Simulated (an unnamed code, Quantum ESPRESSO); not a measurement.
# ZrAl3 (Pm-3m): zone-centre phonons, part 2 of 3

Aim: the zone-centre modes of ZrAl3 (Pm-3m).

Quantum ESPRESSO 7.5; DFT LDA, scalar-relativistic, plane waves, GBRV ultrasoft pseudopotentials.

So far. Step 2 (A first look): No gap opens on this mesh, so smearing is kept; the start stands at -3.2 GPa. Step 4 (Ground state): The cell stands at -0.001 GPa, close enough for phonons. The relaxed cell has a = 4.037 Å (conventional setting).

**5. Linear response at Γ**

At q = 0 one unit cell holds all displacements; symmetry groups them into irreducible representations that are solved one by one. With smeared occupations no response to a homogeneous field can be asked.

Contents of ph.in:

```
phonons
&inputph
   prefix = 'x'
   outdir = './tmp'
   fildyn = 'g.dyn'
   tr2_ph = 1.0d-18
   alpha_mix(1) = 0.4
   nmix_ph = 8
/
0.000000000 0.000000000 0.000000000
```

Launch:

```console
$ OMP_NUM_THREADS=1 mpirun -n 4 ph.x -nk 4 -in ph.in > ph.out
```

The log of the run:

```text
[banners, grids, parts of the stress and lines that vanish by symmetry left out]
[banner, memory and clock lines left out]
Program PHONON v.7.5

     ./tmp/x.save/

     IMPORTANT: XC functional enforced from input :
     Exchange-correlation= PZ
                           (   1   1   0   0   0   0   0)
     Any further DFT definition will be discarded
     Please, verify this is what you really want

     G-vector sticks info

     negative rho (up, down):  5.890E-02 0.000E+00
     Reading collected, re-writing distributed wavefunctions in ./tmp/

     Number and degeneracy of irreps per q-point
       N         xq(1)         xq(2)         xq(3)   N irreps
       1   0.000000000   0.000000000   0.000000000       4
        3   3   3   3

     Calculation of q =    0.0000000   0.0000000   0.0000000

     phonons

     bravais-lattice index     =            1
     lattice parameter (alat)  =       7.6292  a.u.
     unit-cell volume          =     444.0605 (a.u.)^3
     number of atoms/cell      =            4
     number of atomic types    =            2
     kinetic-energy cut-off    =      40.0000  Ry
     charge density cut-off    =     240.0000  Ry
     convergence threshold     =      1.0E-18
     beta                      =       0.4000
     number of iterations used =            8
     Exchange-correlation= PZ
                           (   1   1   0   0   0   0   0)

     celldm(1)=    7.62923  celldm(2)=    0.00000  celldm(3)=    0.00000
     celldm(4)=    0.00000  celldm(5)=    0.00000  celldm(6)=    0.00000

     crystal axes: (cart. coord. in units of alat)
               a(1) = (  1.0000  0.0000  0.0000 )
               a(2) = (  0.0000  1.0000  0.0000 )
               a(3) = (  0.0000  0.0000  1.0000 )

     reciprocal axes: (cart. coord. in units 2 pi/alat)
               b(1) = (  1.0000  0.0000  0.0000 )
               b(2) = (  0.0000  1.0000  0.0000 )
               b(3) = (  0.0000  0.0000  1.0000 )

     Atoms inside the unit cell:

     Cartesian axes

     site n.  atom      mass           positions (alat units)
        1  Zr     91.2240   tau(    1) = (    0.00000    0.00000    0.00000  )
        2  Al     26.9815   tau(    2) = (    0.00000    0.50000    0.50000  )
        3  Al     26.9815   tau(    3) = (    0.50000    0.00000    0.50000  )
        4  Al     26.9815   tau(    4) = (    0.50000    0.50000    0.00000  )

     Computing dynamical matrix for
                    q = (   0.0000000   0.0000000   0.0000000 )

     49 Sym.Ops. (with q -> -q+G )

     G cutoff =  353.8449  (  27825 G-vectors)     FFT grid: ( 40, 40, 40)
     G cutoff =  235.8966  (  15203 G-vectors)  smooth grid: ( 32, 32, 32)

     number of k points=    35  Marzari-Vanderbilt smearing, width (Ry)=  0.0200
                       cart. coord. in units 2pi/alat
        k(    1) = (   0.0000000   0.0000000   0.0000000), wk =   0.0039062
        k(    2) = (   0.0000000   0.0000000   0.1250000), wk =   0.0234375
        k(    3) = (   0.0000000   0.0000000   0.2500000), wk =   0.0234375
        [... further k-points left out ...]

     PseudoPot. # 1 for Zr read from file:
     ./pseudo/Zr.upf
     Pseudo is Ultrasoft + core correction, Zval = 12.0
     Using radial grid of  887 points,  6 beta functions with:
                l(1) =   0
                l(2) =   0
                l(3) =   1
                l(4) =   1
                l(5) =   2
                l(6) =   2
     Q(r) pseudized with  6 coefficients,  rinner =    1.200   1.200   1.200
                                                       1.200   1.200

     PseudoPot. # 2 for Al read from file:
     ./pseudo/Al.upf
     Pseudo is Ultrasoft + core correction, Zval =  3.0
     Using radial grid of  893 points,  3 beta functions with:
                l(1) =   0
                l(2) =   1
                l(3) =   2
     Q(r) pseudized with  8 coefficients,  rinner =    0.900   0.900   0.900
                                                       0.900   0.900

     Mode symmetry, O_h (m-3m)  point group:

     Atomic displacements:
     There are    4 irreducible representations

     Representation     1      3 modes -  To be done

     Representation     2      3 modes -  To be done

     Representation     3      3 modes -  To be done

     Representation     4      3 modes -  To be done

     Alpha used in Ewald sum =   2.3000

     negative rho (up, down):  5.890E-02 0.000E+00

     Representation #   1 modes #   1   2   3

     Self-consistent Calculation
      thresh= 1.000E-02 alpha_mix =  0.400 |ddv_scf|^2 =  6.047E-08
      thresh= 2.459E-05 alpha_mix =  0.400 |ddv_scf|^2 =  1.631E-09
      thresh= 4.038E-06 alpha_mix =  0.400 |ddv_scf|^2 =  5.366E-10
      thresh= 2.317E-06 alpha_mix =  0.400 |ddv_scf|^2 =  4.045E-12
      thresh= 2.011E-07 alpha_mix =  0.400 |ddv_scf|^2 =  8.715E-14
      thresh= 2.952E-08 alpha_mix =  0.400 |ddv_scf|^2 =  3.279E-15
      thresh= 5.727E-09 alpha_mix =  0.400 |ddv_scf|^2 =  1.938E-16
      thresh= 1.392E-09 alpha_mix =  0.400 |ddv_scf|^2 =  2.603E-18
      thresh= 1.614E-10 alpha_mix =  0.400 |ddv_scf|^2 =  5.158E-20

     End of self-consistent calculation

     Convergence has been achieved

     Representation #   2 modes #   4   5   6

     Self-consistent Calculation
      thresh= 1.000E-02 alpha_mix =  0.400 |ddv_scf|^2 =  1.468E-08
      thresh= 1.212E-05 alpha_mix =  0.400 |ddv_scf|^2 =  1.500E-09
      thresh= 3.873E-06 alpha_mix =  0.400 |ddv_scf|^2 =  4.278E-10
      thresh= 2.068E-06 alpha_mix =  0.400 |ddv_scf|^2 =  2.752E-12
      thresh= 1.659E-07 alpha_mix =  0.400 |ddv_scf|^2 =  6.958E-14
[...]
End of self-consistent calculation

     Convergence has been achieved

     Representation #   3 modes #   7   8   9

     Self-consistent Calculation
[...]
End of self-consistent calculation

     Convergence has been achieved

     Representation #   4 modes #  10  11  12

     Self-consistent Calculation
[...]
thresh= 6.244E-06 alpha_mix =  0.400 |ddv_scf|^2 =  1.359E-09
      thresh= 3.687E-06 alpha_mix =  0.400 |ddv_scf|^2 =  3.066E-12
      thresh= 1.751E-07 alpha_mix =  0.400 |ddv_scf|^2 =  8.729E-14
      thresh= 2.954E-08 alpha_mix =  0.400 |ddv_scf|^2 =  3.647E-14
      thresh= 1.910E-08 alpha_mix =  0.400 |ddv_scf|^2 =  2.681E-17
      thresh= 5.178E-10 alpha_mix =  0.400 |ddv_scf|^2 =  5.917E-18
      thresh= 2.432E-10 alpha_mix =  0.400 |ddv_scf|^2 =  8.822E-21

     End of self-consistent calculation

     Convergence has been achieved

     Number of q in the star =    1
     List of q in the star:
          1   0.000000000   0.000000000   0.000000000

     Diagonalizing the dynamical matrix

     q = (    0.000000000   0.000000000   0.000000000 )

 **************************************************************************
     freq (    1) =      -0.197454 [THz] =      -6.586359 [cm-1]
     freq (    2) =      -0.197454 [THz] =      -6.586359 [cm-1]
     freq (    3) =      -0.197454 [THz] =      -6.586359 [cm-1]
     freq (    4) =       6.483049 [THz] =     216.251239 [cm-1]
     freq (    5) =       6.483049 [THz] =     216.251239 [cm-1]
     freq (    6) =       6.483049 [THz] =     216.251239 [cm-1]
     freq (    7) =       8.508946 [THz] =     283.827899 [cm-1]
     freq (    8) =       8.508946 [THz] =     283.827899 [cm-1]
     freq (    9) =       8.508946 [THz] =     283.827899 [cm-1]
     freq (   10) =      10.034253 [THz] =     334.706657 [cm-1]
     freq (   11) =      10.034253 [THz] =     334.706657 [cm-1]
     freq (   12) =      10.034253 [THz] =     334.706657 [cm-1]
 **************************************************************************

     Mode symmetry, O_h (m-3m)  point group:

     freq (   1-   3) =         -6.6  [cm-1]   --> T_1u G_15  G_4- I
     freq (   4-   6) =        216.3  [cm-1]   --> T_1u G_15  G_4- I
     freq (   7-   9) =        283.8  [cm-1]   --> T_2u G_25  G_5-
     freq (  10-  12) =        334.7  [cm-1]   --> T_1u G_15  G_4- I
```

Read from the output:

* largest acoustic frequency at the zone centre before the sum rule: -6.59 cm⁻¹
* highest optical zone-centre mode (no LO-TO term): 334.7 cm⁻¹
* lowest optical zone-centre mode: 216.2 cm⁻¹

The acoustic modes at Γ come out as far as 6.6 cm⁻¹ from zero, where they should vanish, a small numerical error.

**6. Modes with the sum rule**

A rigid shift of the crystal must cost nothing, but grids and finite bases break this; the acoustic sum rule is imposed before the matrix is diagonalised again.

Contents of dynmat.in:

```
&input
   fildyn = 'g.dyn'
   asr = 'simple'
   fileig = 'dynmat.eig'
/
```

Launch:

```console
$ dynmat.x -in dynmat.in > dynmat.out
```

The log of the run:

```text
[banner, memory and clock lines left out]
Program DYNMAT v.7.5

     Reading Dynamical Matrix from file g.dyn
     ...Force constants read
     ...epsilon and Z* not read (not found on file)
     A direction for q was not specified:TO-LO splitting will be absent

     Polarizability (A^3 units)
     multiply by 1.000000 for Clausius-Mossotti correction
         0.000000    0.000000    0.000000
         0.000000    0.000000    0.000000
         0.000000    0.000000    0.000000

     IR activities are in (D/A)^2/amu units

# mode   [cm-1]    [THz]      IR
    1     -0.00   -0.0000    0.0000
    2     -0.00   -0.0000    0.0000
    3      0.00    0.0000    0.0000
    4    216.36    6.4864    0.0000
    5    216.36    6.4864    0.0000
    6    216.36    6.4864    0.0000
    7    283.92    8.5117    0.0000
    8    283.92    8.5117    0.0000
    9    283.92    8.5117    0.0000
   10    334.78   10.0365    0.0000
   11    334.78   10.0365    0.0000
   12    334.78   10.0365    0.0000

[end of the log left out, with the tail of the file of modes that dynmat.x writes under the same name]
```

Read from the output:

| Property | Result |
| --- | --- |
| highest optical zone-centre mode (no LO-TO term) | 334.8 cm⁻¹ |
| lowest optical zone-centre mode | 216.4 cm⁻¹ |

Unit eigenvectors of the mass-weighted matrix after the sum rule; no LO-TO term. The modes at Γ (shares of kinetic energy by element, %):

```csv
mode,frequency (cm⁻¹),symmetry,Zr %,Al %
1,0.0,acoustic,53,47
2,0.0,acoustic,53,47
3,0.0,acoustic,53,47
4,216.4,T1u,28,72
5,216.4,T1u,28,72
6,216.4,T1u,28,72
7,283.9,T2u,0,100
8,283.9,T2u,0,100
9,283.9,T2u,0,100
10,334.8,T1u,19,81
11,334.8,T1u,19,81
12,334.8,T1u,19,81
```

Displacements in mode 6 (216.4 cm⁻¹), the largest set to 1:
```
Zr1  0.00 -0.01 -0.34
Al2 -0.01  0.00  0.07
Al3  0.00  0.04  0.07
Al4  0.00  0.00  1.00
```

Displacements in mode 11 (334.8 cm⁻¹), the largest set to 1:
```
Zr1 -0.41 -0.04  0.01
Al2 -0.61  0.10 -0.03
Al3  1.00 -0.06 -0.03
Al4  1.00  0.10  0.02
```

The rule moves no optical mode by more than 0.2 cm⁻¹.

**7. Sum rules set otherwise: a sum rule for molecules or wires on a crystal**

This rule also removes rotations, which suits molecules and not a crystal; it is tried to see the harm.

Contents of dynmat.in:

```
&input
   fildyn = 'g.dyn'
   asr = 'zero-dim'
   fileig = 'dynmat.eig'
/
```

Launch:

```console
$ dynmat.x -in dynmat.in > dynmat.out
```

The log of the run:

```text
[banner, memory and clock lines left out]
Program DYNMAT v.7.5

     Reading Dynamical Matrix from file g.dyn
     ...Force constants read
     ...epsilon and Z* not read (not found on file)
     Acoustic Sum Rule: || Z*(ASR) - Z*(orig)|| =    0.000000E+00
     Acoustic Sum Rule: ||dyn(ASR) - dyn(orig)||=    3.456564E-01
     A direction for q was not specified:TO-LO splitting will be absent

     Polarizability (A^3 units)
     multiply by 1.000000 for Clausius-Mossotti correction
         0.000000    0.000000    0.000000
         0.000000    0.000000    0.000000
         0.000000    0.000000    0.000000

     IR activities are in (D/A)^2/amu units

# mode   [cm-1]    [THz]      IR
    1     -0.00   -0.0000    0.0000
    2     -0.00   -0.0000    0.0000
    3     -0.00   -0.0000    0.0000
    4     -0.00   -0.0000    0.0000
    5      0.00    0.0000    0.0000
    6      0.00    0.0000    0.0000
    7    216.25    6.4829    0.0000
    8    267.49    8.0192    0.0000
    9    267.49    8.0192    0.0000
   10    334.70   10.0342    0.0000
   11    351.49   10.5373    0.0000
   12    351.49   10.5373    0.0000

   )
[end of the log left out, with the tail of the file of modes that dynmat.x writes under the same name]
```

The run ended normally, but on settings that are not sound.

The fault: a sum rule for molecules or wires on a crystal; 3 optical modes are projected out to zero frequency, as if they were rotations.

For a crystal the rule has to be 'simple' or 'crystal'.

Zone-centre frequencies as printed; negative means imaginary. Modes:

```csv
mode,frequency (cm⁻¹)
1,0
2,0
3,0
4,0
5,0
6,0
7,216.2
8,267.5
9,267.5
10,334.7
11,351.5
12,351.5
```

**8. Sum rules set otherwise (asr crystal)**

The rule can be imposed in more than one way; the choices should agree where the raw error is small.

Contents of dynmat.in:

```
&input
   fildyn = 'g.dyn'
   asr = 'crystal'
   fileig = 'dynmat.eig'
/
```

Launch:

```console
$ dynmat.x -in dynmat.in > dynmat.out
```

The log of the run:

```text
[banner, memory and clock lines left out]
Program DYNMAT v.7.5

     Reading Dynamical Matrix from file g.dyn
     ...Force constants read
     ...epsilon and Z* not read (not found on file)
     Acoustic Sum Rule: || Z*(ASR) - Z*(orig)|| =    0.000000E+00
     Acoustic Sum Rule: ||dyn(ASR) - dyn(orig)||=    2.816370E-04
     A direction for q was not specified:TO-LO splitting will be absent

     Polarizability (A^3 units)
     multiply by 1.000000 for Clausius-Mossotti correction
         0.000000    0.000000    0.000000
         0.000000    0.000000    0.000000
         0.000000    0.000000    0.000000

     IR activities are in (D/A)^2/amu units

# mode   [cm-1]    [THz]      IR
    1     -0.00   -0.0000    0.0000
    2     -0.00   -0.0000    0.0000
    3      0.00    0.0000    0.0000
    4    216.25    6.4829    0.0000
    5    216.25    6.4829    0.0000
    6    216.25    6.4829    0.0000
    7    283.83    8.5089    0.0000
    8    283.83    8.5089    0.0000
    9    283.83    8.5089    0.0000
   10    334.70   10.0342    0.0000
   11    334.70   10.0342    0.0000
   12    334.70   10.0342    0.0000

   )
[end of the log left out, with the tail of the file of modes that dynmat.x writes under the same name]
```

This step gave:

```
highest optical zone-centre mode (no LO-TO term) : 334.7 cm⁻¹
lowest optical zone-centre mode                  : 216.2 cm⁻¹
```

Zone-centre frequencies as printed; negative means imaginary. Modes:

```csv
mode,frequency (cm⁻¹)
1,0
2,0
3,0
4,216.2
5,216.2
6,216.2
7,283.8
8,283.8
9,283.8
10,334.7
11,334.7
12,334.7
```

Against the first rule no mode moves by more than 0.2 cm⁻¹.

(Part 2 of 3 ends here.)

[Host names and launcher messages were left out of these logs when they were recorded.]

[Logs are printed without paths, hosts, clocks, repeated set-up lines and the standing remarks that a program may print on its own settings, such as how far it seeks lower states.]

[Hosts, paths, dates, database ids (printed as entryN), source tags and the programs' standing remarks are cut or masked in the printed files.]
